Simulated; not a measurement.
# A failed many-body run on BaZrO3 (Pm-3m)

What is wrong with this input for BaZrO3 (Pm-3m)?

Calculated with an electronic-structure code; G0W0 on PBE, plane waves, PAW.

## 1. The structure

It takes space group Pm-3m (No. 221, cubic). The conventional cell has a = 4.191 Å, b = 4.191 Å, c = 4.191 Å, α = 90.00°, β = 90.00°, γ = 90.00°. Nearest to Ba lie 12 O at 2.96 Å. Zr has 6 O at 2.10 Å nearest. Nearest to O lie 2 Zr at 2.10 Å and 4 Ba at 2.96 Å. Farther neighbours and most contacts between anions are not listed.

The cell and positions come from the Crystallography Open Database and are kept as given unless a step says otherwise. Spin-orbit coupling is left out unless a step names it. The default PAW set here is soft_2. Its files were made with PBE.

## 2. First try

Input file input.yaml:

```yaml
crystal:
  lattice:
    - [4.19134, 0.0, 0.0]
    - [0.0, 4.19134, 0.0]
    - [0.0, 0.0, 4.19134]
  atoms:
    - { symbol: Ba, position: [0.0, 0.0, 0.0] }
    - { symbol: Zr, position: [0.5, 0.5, 0.5] }
    - { symbol: O, position: [0.0, 0.5, 0.5] }
    - { symbol: O, position: [0.5, 0.0, 0.5] }
    - { symbol: O, position: [0.5, 0.5, 0.0] }
kpoints:
  mp_grid: { grid: [4, 4, 4] }
hamiltonian:
  xc: pbe
scf:
  occupations: { method: fixed }
gw:
  n_empty_bands: 77
  ecut_chi: 60
  qp_bands: [v2, c2]
  qp_kpoints: band_edges
  screening: { model: ppm }
```

On the command line:

```console
dft run input.yaml --threads 3 --pin off --max-ram 64512MiB --backend cuda --events-out ev --progress --plain --runs-dir out --devices 1 --max-vram 24GiB  # rebuilt from the run's record
```

Numbers of over 12 decimals in the logs are rounded to 6 here.

Output:

```text
Error: YAML parse error: error: line 23 column 23: unknown variant `ppm`, expected one of godby_needs, contour_deformation
  --> <input>:23:23
   |
21 |   qp_bands: [v2, c2]
22 |   qp_kpoints: band_edges
23 |   screening: { model: ppm }
   |                       ^ unknown variant `ppm`, expected one of godby_needs, contour_deformation
```

It took 0.05 s on 3 threads of AMD EPYC 7R13 (Zen 3), shared host; peak memory 0.028 GiB.

Q: What is the fault?

The program refused the input before any cycle.

The program's message: “Error: YAML parse error: error: line 23 column 23: unknown variant `ppm`, expected one of godby_needs, contour_deformation”

The fault: unknown screening model. The program knows two models, a plasmon pole and contour deformation.

## 3. A better input

Now the one-shot GW correction: screening in the RPA, then the self-energy of the levels asked for.

Changes to input.yaml since step 2:

```diff
@@ -22,2 +22,2 @@
   qp_kpoints: band_edges
-  screening: { model: ppm }
+  screening: { model: contour_deformation }
```

Output:

```text
GPUs: using 1 of 1 available (devices: 1).
[...]
device memory: the entry about to start is reckoned to put 0.6 GiB on a device that reports 73.8 GiB free (of which the cap on the GPU budget leaves the run 24.0 GiB)
GPU FFT provider: cuFFT
GPU libraries: cuBLAS 13.8.2, cuFFT 12.4.0, cuSOLVER 12.3.4
Crystal: 5 atoms, lattice volume = 73.631 Å³
Basis set: ecut = 420 eV, 1419 PW (Γ)
Bands: 25, of which v1, the nominal top of the filled ones, is band 20 counted from 1 (19 counted from 0)
Symmetry: 48 space group operations
[...]
k-points: 10 of 64
[...]
GPU buffer pool allocated for 27000 grid points (all kernels)
GPU transforms: local potential and band sums: pruned to the plane-wave sphere, on 30×30×30
[...]
SCF iter   1: F=—  HF=-11844.660327 eV  |F-HF|=—  |Δ(HF+E_count)|=         —  Δρ=6.78e-4  dr2=9.52e-5  ethr=1.77e-3  ⟨swp⟩=4.1  Hψ=1090  notcnv=0  defer=22
[...]
0    19      9.6370   -26.4403     4.9756   -21.2626  0.7600     9.4342     9.4348  root
     0    20      9.6370   -26.4403     4.9756   -21.2626  0.7600     9.4342     9.4348  root
     0    21     13.0668    -9.5629    -4.3812   -15.1695  0.8170    14.3076    14.2922  root
     0    22     13.0668    -9.5629    -4.3812   -15.1695  0.8170    14.3076    14.2922  root
     1    19      9.4899   -26.4630     4.9976   -21.2396  0.7601     9.2635     9.2642  root
     1    20      9.4899   -26.4630     4.9976   -21.2396  0.7601     9.2635     9.2642  root
     1    21     13.2353    -9.7662    -4.4755   -15.5204  0.8146    14.5314    14.5140  root
     1    22     14.2512   -11.1355    -4.3849   -16.9231  0.8010    15.6782    15.6539  root
[...]
9    19      9.8328   -25.4957     4.8560   -20.4220  0.7545     9.6144     9.6150  root
     9    20      9.8328   -25.4957     4.8560   -20.4220  0.7545     9.6144     9.6150  root
     9    21     15.9012    -7.5861    -4.0551   -12.6896  0.8310    16.9605    16.9496  root
     9    22     15.9012    -7.5861    -4.0551   -12.6896  0.8310    16.9605    16.9496  root
[key lines of the parts left out:]
SCF converged after 6 iterations
Free energy (F): -11844.660692 eV
Fermi energy:    9.832809 eV
```

It took 7 s on 1 × NVIDIA H100 80GB HBM3 (shared by 3 runs) with 3 threads; peak memory 1.1 GiB.

This step gave:

```
bands summed                                 : 97
RPA ε∞ on this mesh (eigenvalues)            : 4.791, 4.791, 4.791
plane waves in the screening matrix          : 81
q-points in the mesh                         : 64
G0W0 gap on the mesh                         : 4.677 eV
k of the valence top                         : -0.5, -0.5, -0.5
k of the conduction bottom                   : 0, 0, 0
starting gap on the mesh                     : 3.234 eV
Z at the valence top                         : 0.7545
Z at the conduction bottom                   : 0.8170
least direct G0W0 gap on the computed points : 4.857 eV
```

The gap on the mesh goes from 3.23 eV to 4.68 eV, a correction of +1.44 eV. Between the two edge states, bare exchange in place of the xc potential would open the gap by 10.68 eV, and correlation takes back 9.24 eV.

## 4. What came out

```yaml
first_try: refused after 0.05 s
better_run: G0W0 gap on the mesh 4.68 eV (4×4×4 mesh, 77 empty bands, screening to 60 eV)
```

In words: The second run differs in: frequency model. Bands and cutoff are finite, so the gap is not at the basis limit. The miss can reach some tenths of an eV and take either sign; the mesh is an error of its own. The 4×4×4 mesh is coarse for this cell (its supercell is 17 Å along the shortest edge). The RPA ε∞ on it, from the PBE start, is 4.79; such meshes misread the long-range screening, most where the gap is narrow. This is the ideal cubic cell; many perovskites, halides above all, are cubic only on average, and local tilts or off-centring can widen the gap. The many-body steps are scalar-relativistic: spin-orbit coupling is not in them.

[Paths, hosts, dates, memory and timing lines, banners, echoed tables and standing remarks are left out of the program output.]

[Logs are printed without paths, hosts, clocks, repeated set-up lines and the standing remarks that a program may print on its own settings, such as how far it seeks lower states.]

[Runs of the session that timed out or met a known fault of the program may be left out.]

[Cells called generated may have been cut or substituted from an entry of the Crystallography Open Database or the Materials Project.]

[Hosts, paths, dates, database ids (printed as entryN), source tags and the programs' standing remarks are cut or masked in the printed files.]
